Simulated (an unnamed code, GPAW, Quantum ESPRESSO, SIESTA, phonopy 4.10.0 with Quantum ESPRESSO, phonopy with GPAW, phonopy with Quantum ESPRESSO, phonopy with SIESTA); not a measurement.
**CsPbCl3 (Pm-3m): frozen phonons in the unit cell**

Wanted: relaxed cell and Γ modes of CsPbCl3 (Pm-3m), from more than one program.

Main program and level: Quantum ESPRESSO 7.5; DFT LDA, plane waves, GBRV ultrasoft pseudopotentials (first level).

## Step 1: Starting point

Symmetry: Pm-3m, No. 221, cubic system. Conventional cell: a = 5.605 Å, b = 5.605 Å, c = 5.605 Å, α = 90.00°, β = 90.00°, γ = 90.00°. Cs has 12 Cl at 3.96 Å nearest. Nearest to Pb lie 6 Cl at 2.80 Å. Cl has 2 Pb at 2.80 Å and 4 Cs at 3.96 Å nearest. Farther neighbours and most contacts between anions are not listed.

## Step 2: A probe with smearing

A cheap run with smearing and empty bands tells whether the crystal has a gap, which sets the smearing width and the k meshes later on.

This step: DFT LDA, scalar-relativistic, plane waves, PAW; PAW set soft_1 (unnamed code).

The input, input.yaml:

```yaml
crystal:
  lattice:
    - [5.605, 0.0, 0.0]
    - [0.0, 5.605, 0.0]
    - [0.0, 0.0, 5.605]
  atoms:
    - { symbol: Cs, position: [0.0, 0.0, 0.0] }
    - { symbol: Pb, position: [0.5, 0.5, 0.5] }
    - { symbol: Cl, position: [0.5, 0.5, 0.0] }
    - { symbol: Cl, position: [0.0, 0.5, 0.5] }
    - { symbol: Cl, position: [0.5, 0.0, 0.5] }
kpoints:
  mp_grid: { grid: [4, 4, 4] }
hamiltonian:
  xc: lda
  pseudopotentials: { kind: paw, paw: { folder: soft_1 }, xc_functional: pbe }
scf:
  occupations: { method: gaussian, width: 0.1 }
output:
  forces: true
  stress: true
  eigenvalues: true
```

Started as:

```sh
$ dft run input.yaml --threads 4 --pin off --max-ram 9216MiB --backend cpu --events-out ev --progress --plain --runs-dir out
```

Numbers of over 12 decimals in the logs are rounded to 6 here.

The log of the run:

```text
Engine: dft, x86_64-unknown-linux-gnu
Pseudopotentials: kind: paw
Pseudopotential: Cs, paw, valence charge 9, recommended cutoff 420 eV (normal), soft_1/Cs.paw
Pseudopotential: Pb, paw, valence charge 14, recommended cutoff 420 eV (normal), soft_1/Pb.paw
Pseudopotential: Cl, paw, valence charge 7, recommended cutoff 420 eV (normal), soft_1/Cl.paw
Functional definition: SPW92
  exchange = slater_x
  correlation = pw_c
Crystal: 5 atoms, lattice volume = 176.087 Å³
Basis set: ecut = 420 eV, 3407 PW (Γ)
Bands: 27, of which v1, the nominal top of the filled ones, is band 22 counted from 1 (21 counted from 0)
Symmetry: 48 space group operations
Space group: Pm-3m (ITA 221), of the structure as read, at distance tolerance 5.6e-5 Å
k-points: 10 of 64
Non-local potential: Cs, projectors of the file, l = 0: 3, l = 1: 2, l = 2: 2, l = 3: 2
Non-local potential: Pb, projectors of the file, l = 0: 2, l = 1: 2, l = 2: 2, l = 3: 1
[...]
--- Forces (eV/Å), atoms counted from 1 ---
  atom   1  Cs    -0.00000000     0.00000000     0.00000000
  atom   2  Pb     0.00000000    -0.00000000    -0.00000000
  atom   3  Cl    -0.00000000     0.00000000     0.00000000
  atom   4  Cl     0.00000000     0.00000000    -0.00000000
  atom   5  Cl    -0.00000000    -0.00000000     0.00000000
  max |Σ_I F_I| component: 4.84e-29 eV/Å
--- Stress (GPa, compression-positive) ---
       -1.112536      -0.000000       0.000000
        0.000000      -1.112536       0.000000
       -0.000000       0.000000      -1.112536
  P = ⅓ Tr σ = -1.1125 GPa (-11.125 kbar)
--- Band table (eV; the first three rows and the last of 10) ---
  k-point 0: bands = [... 18 lower, 1.2302, 1.3426, 1.3426, 1.3426, 6.8026, 7.8623, 7.8623, 8.8223, ... 1 higher]
  k-point 1: bands = [... 18 lower, 1.1772, 1.2843, 1.2843, 1.4175, 7.3443, 8.2215, 8.2857, 8.4756, ... 1 higher]
  k-point 2: bands = [... 18 lower, 1.1257, 1.2246, 1.2246, 2.1426, 6.6793, 8.2221, 8.8179, 8.9889, ... 1 higher]
  k-point 9: bands = [... 18 lower, 1.6759, 1.6759, 1.6759, 3.8027, 5.5450, 5.5450, 5.5450, 8.5987, ... 1 higher]
[key lines of the parts left out:]
SCF converged after 7 iterations
Free energy (F): -20248.618759 eV
Fermi energy:    4.670738 eV
```

Elapsed: 2 s, on 4 threads of Intel Xeon at 2.70GHz, shared host; peak memory 0.47 GiB; 3.9 s of CPU time.

Numbers from this step:

* pressure: -1.113 GPa
* gap on the k-mesh: 1.742 eV
* volume per atom: 35.22 Å³

A gap of 1.7 eV opens on this mesh, so the crystal is taken as an insulator; the start stands at -1.1 GPa.

## Step 3: The level's own cell, Quantum ESPRESSO LDA

A level has its own equilibrium cell, which is sought here; levels that aren't relaxed below take the first one's cell. Plane waves with GBRV ultrasoft potentials: the basis doesn't move with the atoms and converges with the cutoff.

This step: DFT LDA, plane waves, GBRV ultrasoft pseudopotentials (Quantum ESPRESSO 7.5).

The input, relax.py:

```python
import os
import numpy as np
from ase.io import read, write
from ase.calculators.espresso import Espresso, EspressoProfile
from ase.constraints import FixSymmetry
from ase.optimize import BFGS
from ase.filters import FrechetCellFilter

def calculator(label):
    return Espresso(profile=EspressoProfile(command='mpirun -n 4 pw.x -nk 4', pseudo_dir=os.path.abspath('pseudo')), directory=label,
                    pseudopotentials={'Cs': 'Cs.upf', 'Pb': 'Pb.upf', 'Cl': 'Cl.upf'}, kpts=(6, 6, 6),
                    input_data=dict(ecutwfc=54.0, ecutrho=324.0, occupations='smearing', smearing='gaussian', degauss=0.002, conv_thr=1e-10,
                                    mixing_beta=0.7, electron_maxstep=200, tprnfor=True, tstress=True, disk_io='none'))

atoms = read('POSCAR')
atoms.set_constraint(FixSymmetry(atoms, symprec=1e-3))
atoms.calc = calculator('relax')
opt = BFGS(FrechetCellFilter(atoms), trajectory='relax.traj')
if not opt.run(fmax=0.002, steps=80):
    raise RuntimeError('relaxation not converged')
print('cell', atoms.cell.cellpar().round(4), 'volume per atom', round(atoms.get_volume() / len(atoms), 4))
```

The input, POSCAR:

```
Cs Pb Cl
 1.0000000000000000
     5.6050000000000004    0.0000000000000000    0.0000000000000000
     0.0000000000000000    5.6050000000000004    0.0000000000000000
     0.0000000000000000    0.0000000000000000    5.6050000000000004
 Cs  Pb  Cl 
   1   1   3
Direct
  0.0000000000000000  0.0000000000000000  0.0000000000000000
  0.5000000000000000  0.5000000000000000  0.5000000000000000
  0.5000000000000000  0.5000000000000000  0.0000000000000000
  0.0000000000000000  0.5000000000000000  0.5000000000000000
  0.5000000000000000  0.0000000000000000  0.5000000000000000
```

Started as:

```sh
$ python relax.py
```

The log of the run:

```text
[clock times left out]
Step          Energy          fmax
BFGS:    0    -4455.352238        0.282479
BFGS:    1    -4455.355555        0.269184
BFGS:    2    -4455.386028        0.018428
BFGS:    3    -4455.386228        0.001202
cell [ 5.5155  5.5155  5.5155 90.     90.     90.    ] volume per atom 33.5567
```

Relaxation path:

```
step  energy less that of the first step (eV)  volume (Å³)
   1                                   0.0000       176.09
   2                                  -0.0033       175.66
   3                                  -0.0338       167.26
   4                                  -0.0340       167.78
```

```
conventional cell, symmetrised  before  after  change
                         a (Å)   5.605  5.515  -1.6 %
                         b (Å)   5.605  5.515  -1.6 %
                         c (Å)   5.605  5.515  -1.6 %
              volume (Å³/atom)   35.22  33.56  -4.7 %
```

The relaxed structure:

```
Cs Pb Cl
1.0
     5.51548    0.00000    0.00000
     0.00000    5.51548    0.00000
     0.00000    0.00000    5.51548
Cs Pb Cl
1 1 3
Direct
  0.00000 0.00000 0.00000
  0.50000 0.50000 0.50000
  0.50000 0.50000 0.00000
  0.00000 0.50000 0.50000
  0.50000 0.00000 0.50000
```

Worked out from the results:

| Quantity | Value |
| --- | --- |
| volume per atom | 33.56 Å³ |

The cutoff is raised for this step, since the stress converges more slowly than the forces and a low one would shrink the cell.

## Step 4: Forces on displaced atoms, Quantum ESPRESSO LDA (own cell)

At the zone centre all cells move alike, so single atoms of the unit cell are moved, by 0.02 Å along the few directions that symmetry leaves unlike.

The input, forces.py:

```python
import os
import numpy as np
from ase.io import read, write
from ase.calculators.espresso import Espresso, EspressoProfile
from glob import glob

def calculator(label):
    return Espresso(profile=EspressoProfile(command='mpirun -n 4 pw.x -nk 4', pseudo_dir=os.path.abspath('pseudo')), directory=label,
                    pseudopotentials={'Cs': 'Cs.upf', 'Pb': 'Pb.upf', 'Cl': 'Cl.upf'}, kpts=(6, 6, 6),
                    input_data=dict(ecutwfc=40.0, ecutrho=240.0, occupations='smearing', smearing='gaussian', degauss=0.002, conv_thr=1e-10,
                                    mixing_beta=0.7, electron_maxstep=200, tprnfor=True, tstress=False, disk_io='none'))

forces = []
for name in sorted(glob('POSCAR-*')):
    atoms = read(name, format='vasp')
    atoms.calc = calculator(name.replace('POSCAR', 'disp'))
    forces.append(atoms.get_forces())
    print(name, 'energy', round(atoms.get_potential_energy(), 6), 'eV  largest force', round(float(abs(forces[-1]).max()), 5), 'eV/A', flush=True)
np.save('forces.npy', np.array(forces))
```

The input, POSCAR:

```
Cs Pb Cl
 1.0000000000000000
     5.5154796999999993    0.0000000000000000    0.0000000000000000
     0.0000000000000000    5.5154796999999993    0.0000000000000000
     0.0000000000000000    0.0000000000000000    5.5154796999999993
 Cs  Pb  Cl 
   1   1   3
Direct
  0.0000000000000000  0.0000000000000000  0.0000000000000000
  0.5000000000000000  0.5000000000000000  0.5000000000000000
  0.5000000000000000  0.5000000000000000  0.0000000000000000
  0.0000000000000000  0.5000000000000000  0.5000000000000000
  0.5000000000000000  0.0000000000000000  0.5000000000000000
```

The input, displace.py:

```python
import phonopy
from phonopy.interface.calculator import read_crystal_structure, write_supercells_with_displacements

cell, info = read_crystal_structure('POSCAR', interface_mode='vasp')
ph = phonopy.Phonopy(cell, supercell_matrix=[1, 1, 1], primitive_matrix='P')
ph.generate_displacements(distance=0.02)
write_supercells_with_displacements('vasp', ph.supercell, ph.supercells_with_displacements)
ph.save('phonopy_disp.yaml')
print(len(ph.supercells_with_displacements), 'displaced supercells of', len(ph.supercell), 'atoms')
```

Started as:

```sh
$ python displace.py
$ python forces.py
```

The log of the run:

```text
POSCAR-001 energy -4455.37672 eV  largest force 0.00484 eV/A
POSCAR-002 energy -4455.376014 eV  largest force 0.06587 eV/A
POSCAR-003 energy -4455.376419 eV  largest force 0.04251 eV/A
```

The largest force components lie between 0.0048 and 0.066 eV/Å; forces this small want a tight SCF. The forces are taken at 40 Ry, well under the cutoff of the relaxation, so they carry a larger basis error.

## Step 5: From forces to phonons, Quantum ESPRESSO LDA (own cell)

Forces over shifts give the constants, symmetry fills in the rest, and the drift of the forces is removed so that the acoustic modes vanish at Γ.

The input, phonons.py:

```python
import numpy as np
import phonopy

ph = phonopy.load('phonopy_disp.yaml', produce_fc=False, is_nac=False)
f = np.load('forces.npy')
ph.forces = f - f.mean(axis=1, keepdims=True)
ph.produce_force_constants()
ph.symmetrize_force_constants()
ph.run_qpoints([[0, 0, 0]])
print('THz', np.round(ph.qpoints.frequencies[0], 3))
ph.set_irreps([0, 0, 0], degeneracy_tolerance=0.05)
ph.show_irreps()
```

Started as:

```sh
$ python phonons.py
```

The log of the run:

```text
THz [-0.876 -0.876 -0.876 -0.653 -0.653 -0.653 -0.    -0.     0.     1.256
  1.256  1.256  4.891  4.891  4.891]

-------------------------------
  Irreducible representations
-------------------------------
q-point: [0. 0. 0.]
Point group: m-3m
Point group at q-point: m-3m

Original rotation matrices:

     1         2         3         4         5         6
 --------  --------  --------  --------  --------  --------
  1  0  0  -1  0  0   0 -1  0   0  1  0  -1  0  0   1  0  0
  0  1  0   0 -1  0   1  0  0  -1  0  0   0 -1  0   0  1  0
  0  0  1   0  0 -1   0  0  1   0  0 -1   0  0  1   0  0 -1

     7         8         9        10        11        12
 --------  --------  --------  --------  --------  --------
  0  1  0   0 -1  0   1  0  0  -1  0  0   0 -1  0   0  1  0
 -1  0  0   1  0  0   0 -1  0   0  1  0  -1  0  0   1  0  0
  0  0  1   0  0 -1   0  0 -1   0  0  1   0  0 -1   0  0  1

    13        14        15        16        17        18
 --------  --------  --------  --------  --------  --------
 -1  0  0   1  0  0   0  1  0   0 -1  0   0  0  1   0  0 -1
  0  1  0   0 -1  0   1  0  0  -1  0  0   1  0  0  -1  0  0
  0  0 -1   0  0  1   0  0 -1   0  0  1   0  1  0   0 -1  0

    19        20        21        22        23        24
 --------  --------  --------  --------  --------  --------
  0  0  1   0  0 -1   0  0  1   0  0 -1   0  0  1   0  0 -1
  0 -1  0   0  1  0  -1  0  0   1  0  0   0  1  0   0 -1  0
  1  0  0  -1  0  0   0 -1  0   0  1  0  -1  0  0   1  0  0

    25        26        27        28        29        30
 --------  --------  --------  --------  --------  --------
  0  0 -1   0  0  1   0  0 -1   0  0  1   0  0 -1   0  0  1
  1  0  0  -1  0  0   0 -1  0   0  1  0  -1  0  0   1  0  0
  0 -1  0   0  1  0  -1  0  0   1  0  0   0  1  0   0 -1  0

    31        32        33        34        35        36
 --------  --------  --------  --------  --------  --------
  0  0 -1   0  0  1   0  1  0   0 -1  0   1  0  0  -1  0  0
[...]
37        38        39        40        41        42
 --------  --------  --------  --------  --------  --------
[...]
43        44        45        46        47        48
 --------  --------  --------  --------  --------  --------
[...]
Transformation matrix:

 1.000  0.000  0.000
 0.000  1.000  0.000
 0.000  0.000  1.000

Rotation matrices after transformation matrix:

     E         i        C4        S4       C4^2       sgh
 --------  --------  --------  --------  --------  --------
[...]
C4        S4       C4^2       sgh       C2        sgd
 --------  --------  --------  --------  --------  --------
[...]
C4^2       sgh       C2        sgd       C3        S6
 --------  --------  --------  --------  --------  --------
[...]
C2        sgd       C3        S6        C4        S4
 --------  --------  --------  --------  --------  --------
[...]
C3        S6        C2        sgd       C3        S6
 --------  --------  --------  --------  --------  --------
[...]
C4        S4        C3        S6        C4        S4
 --------  --------  --------  --------  --------  --------
[...]
0  1  0   0 -1  0   0  0  1   0  0 -1   0  0  1   0  0 -1
  1  0  0  -1  0  0   1  0  0  -1  0  0   0 -1  0   0  1  0

    C3        S6        C2        sgd       C3        S6
 --------  --------  --------  --------  --------  --------
  0 -1  0   0  1  0  -1  0  0   1  0  0   0 -1  0   0  1  0
  0  0  1   0  0 -1   0  0  1   0  0 -1   0  0 -1   0  0  1
 -1  0  0   1  0  0   0  1  0   0 -1  0   1  0  0  -1  0  0

    C2        sgd       C3        S6        C4        S4
 --------  --------  --------  --------  --------  --------
 -1  0  0   1  0  0   0  1  0   0 -1  0   1  0  0  -1  0  0
  0  0 -1   0  0  1   0  0 -1   0  0  1   0  0 -1   0  0  1
  0 -1  0   0  1  0  -1  0  0   1  0  0   0  1  0   0 -1  0

Character table:

  1 (  -0.876): T1u
    ( 3,   0.0) ( 3, 180.0) ( 1,   0.0) ( 1, 180.0) ( 1, 180.0) ( 1,   0.0)
    ( 1,   0.0) ( 1, 180.0) ( 1, 180.0) ( 1,   0.0) ( 1, 180.0) ( 1,   0.0)
    ( 1, 180.0) ( 1,   0.0) ( 1, 180.0) ( 1,   0.0) ( 0,   0.0) ( 0,   0.0)
    ( 1, 180.0) ( 1,   0.0) ( 0,   0.0) ( 0,   0.0) ( 1,   0.0) ( 1, 180.0)
    ( 0,   0.0) ( 0,   0.0) ( 1, 180.0) ( 1,   0.0) ( 0,   0.0) ( 0,   0.0)
    ( 1,   0.0) ( 1, 180.0) ( 0,   0.0) ( 0,   0.0) ( 1,   0.0) ( 1, 180.0)
    ( 0,   0.0) ( 0,   0.0) ( 1, 180.0) ( 1,   0.0) ( 0,   0.0) ( 0,   0.0)
    ( 1, 180.0) ( 1,   0.0) ( 0,   0.0) ( 0,   0.0) ( 1,   0.0) ( 1, 180.0)

  4 (  -0.653): T2u
    ( 3,   0.0) ( 3, 180.0) ( 1, 180.0) ( 1,   0.0) ( 1, 180.0) ( 1,   0.0)
    ( 1, 180.0) ( 1,   0.0) ( 1, 180.0) ( 1,   0.0) ( 1,   0.0) ( 1, 180.0)
    ( 1, 180.0) ( 1,   0.0) ( 1,   0.0) ( 1, 180.0) ( 0,   0.0) ( 0,   0.0)
    ( 1,   0.0) ( 1, 180.0) ( 0,   0.0) ( 0,   0.0) ( 1, 180.0) ( 1,   0.0)
    ( 0,   0.0) ( 0,   0.0) ( 1,   0.0) ( 1, 180.0) ( 0,   0.0) ( 0,   0.0)
    ( 1, 180.0) ( 1,   0.0) ( 0,   0.0) ( 0,   0.0) ( 1, 180.0) ( 1,   0.0)
    ( 0,   0.0) ( 0,   0.0) ( 1,   0.0) ( 1, 180.0) ( 0,   0.0) ( 0,   0.0)
    ( 1,   0.0) ( 1, 180.0) ( 0,   0.0) ( 0,   0.0) ( 1, 180.0) ( 1,   0.0)

  7 (  -0.000): T1u
[...]
10 (   1.256): T1u
[...]
13 (   4.891): T1u
    ( 3,   0.0) ( 3, 180.0) ( 1,   0.0) ( 1, 180.0) ( 1, 180.0) ( 1,   0.0)
    ( 1,   0.0) ( 1, 180.0) ( 1, 180.0) ( 1,   0.0) ( 1, 180.0) ( 1,   0.0)
    ( 1, 180.0) ( 1,   0.0) ( 1, 180.0) ( 1,   0.0) ( 0,   0.0) ( 0,   0.0)
    ( 1, 180.0) ( 1,   0.0) ( 0,   0.0) ( 0,   0.0) ( 1,   0.0) ( 1, 180.0)
    ( 0,   0.0) ( 0,   0.0) ( 1, 180.0) ( 1,   0.0) ( 0,   0.0) ( 0,   0.0)
    ( 1,   0.0) ( 1, 180.0) ( 0,   0.0) ( 0,   0.0) ( 1,   0.0) ( 1, 180.0)
    ( 0,   0.0) ( 0,   0.0) ( 1, 180.0) ( 1,   0.0) ( 0,   0.0) ( 0,   0.0)
    ( 1, 180.0) ( 1,   0.0) ( 0,   0.0) ( 0,   0.0) ( 1,   0.0) ( 1, 180.0)
```

Numbers from this step:

```yaml
highest_optical_zone_centre_mode_no_lo_to_term: 163.1 cm⁻¹
lowest_optical_zone_centre_mode: -29.21 cm⁻¹
```

No LO-TO term; unit eigenvectors of the mass-weighted matrix. Modes at Γ, with each element's share of the kinetic energy (negative means imaginary):

```
mode  frequency (cm⁻¹)  symmetry  Cs %  Pb %  Cl %
   1             -29.2       T1u    45     1    54
   2             -29.2       T1u    45     1    54
   3             -29.2       T1u    45     1    54
   4             -21.8       T2u     0     0   100
   5             -21.8       T2u     0     0   100
   6             -21.8       T2u     0     0   100
   7               0.0       T1u    30    46    24
   8               0.0       T1u    30    46    24
   9               0.0       T1u    30    46    24
  10              41.9       T1u    25    39    36
  11              41.9       T1u    25    39    36
  12              41.9       T1u    25    39    36
  13             163.1       T1u     0    14    86
  14             163.1       T1u     0    14    86
  15             163.1       T1u     0    14    86
```

Displacements in mode 2 (-29.2 cm⁻¹), the largest set to 1:
```
Cs1  0.67  0.06  0.11
Pb2 -0.08 -0.01 -0.01
Cl3 -1.00 -0.10 -0.01
Cl4 -0.07 -0.10 -0.16
Cl5 -1.00 -0.01 -0.16
```

Displacements in mode 15 (163.1 cm⁻¹), the largest set to 1:
```
Cs1 -0.01  0.00  0.00
Pb2 -0.16  0.00  0.00
Cl3 -0.01  0.00  0.00
Cl4  1.00  0.00  0.00
Cl5 -0.01  0.00  0.00
```

The lowest optical mode at Γ is imaginary, 29i cm⁻¹.

## Step 6: Relaxing the cell, GPAW LDA

A level has its own equilibrium cell, which is sought here; levels that aren't relaxed below take the first one's cell. Plane waves don't move with the atoms and converge with the cutoff; the PAW setups add fixed atomic parts.

This step: DFT LDA, scalar-relativistic, plane waves, GPAW PAW setups (GPAW 26.7.0).

The input, relax.py:

```python
import os
import numpy as np
from ase.io import read, write
from gpaw import GPAW, PW, FermiDirac
from ase.constraints import FixSymmetry
from ase.optimize import BFGS
from ase.filters import FrechetCellFilter

def calculator(label):
    return GPAW(mode=PW(650), xc='LDA', kpts={'size': (6, 6, 6), 'gamma': True}, occupations=FermiDirac(0.01),
                convergence={'forces': 1e-4, 'density': 1e-7}, maxiter=200, txt=label + '.txt')

atoms = read('POSCAR')
atoms.set_constraint(FixSymmetry(atoms, symprec=1e-3))
atoms.calc = calculator('relax')
opt = BFGS(FrechetCellFilter(atoms), trajectory='relax.traj')
if not opt.run(fmax=0.002, steps=80):
    raise RuntimeError('relaxation not converged')
print('cell', atoms.cell.cellpar().round(4), 'volume per atom', round(atoms.get_volume() / len(atoms), 4))
```

POSCAR is that of step 4.

Started as:

```sh
$ mpirun -n 4 gpaw python relax.py
```

The log of the run:

```text
[clock times left out]
Step          Energy          fmax
BFGS:    0      -19.671950        0.004686
BFGS:    1      -19.671951        0.004440
BFGS:    2      -19.671941        0.000075
cell [ 5.5141  5.5141  5.5141 90.     90.     90.    ] volume per atom 33.5312
cell [ 5.5141  5.5141  5.5141 90.     90.     90.    ] volume per atom 33.5312
cell [ 5.5141  5.5141  5.5141 90.     90.     90.    ] volume per atom 33.5312
cell [ 5.5141  5.5141  5.5141 90.     90.     90.    ] volume per atom 33.5312
```

Little changed from the start: no atom moved by 0.005 Å and no cell edge by 0.1 %.

Worked out from the results:

```yaml
volume_per_atom: 33.53 Å³
```

Its volume is 0.1 % below that of the first level. The cutoff is raised for this step, since the stress converges more slowly than the forces and a low one would shrink the cell.

(Continued in part 2 of 3.)

[Host names and launcher messages were left out of these logs when they were recorded.]

[Logs are printed without paths, hosts, clocks, repeated set-up lines and the standing remarks that a program may print on its own settings, such as how far it seeks lower states.]

[Hosts, paths, dates, database ids (printed as entryN), source tags and the programs' standing remarks are cut or masked in the printed files.]
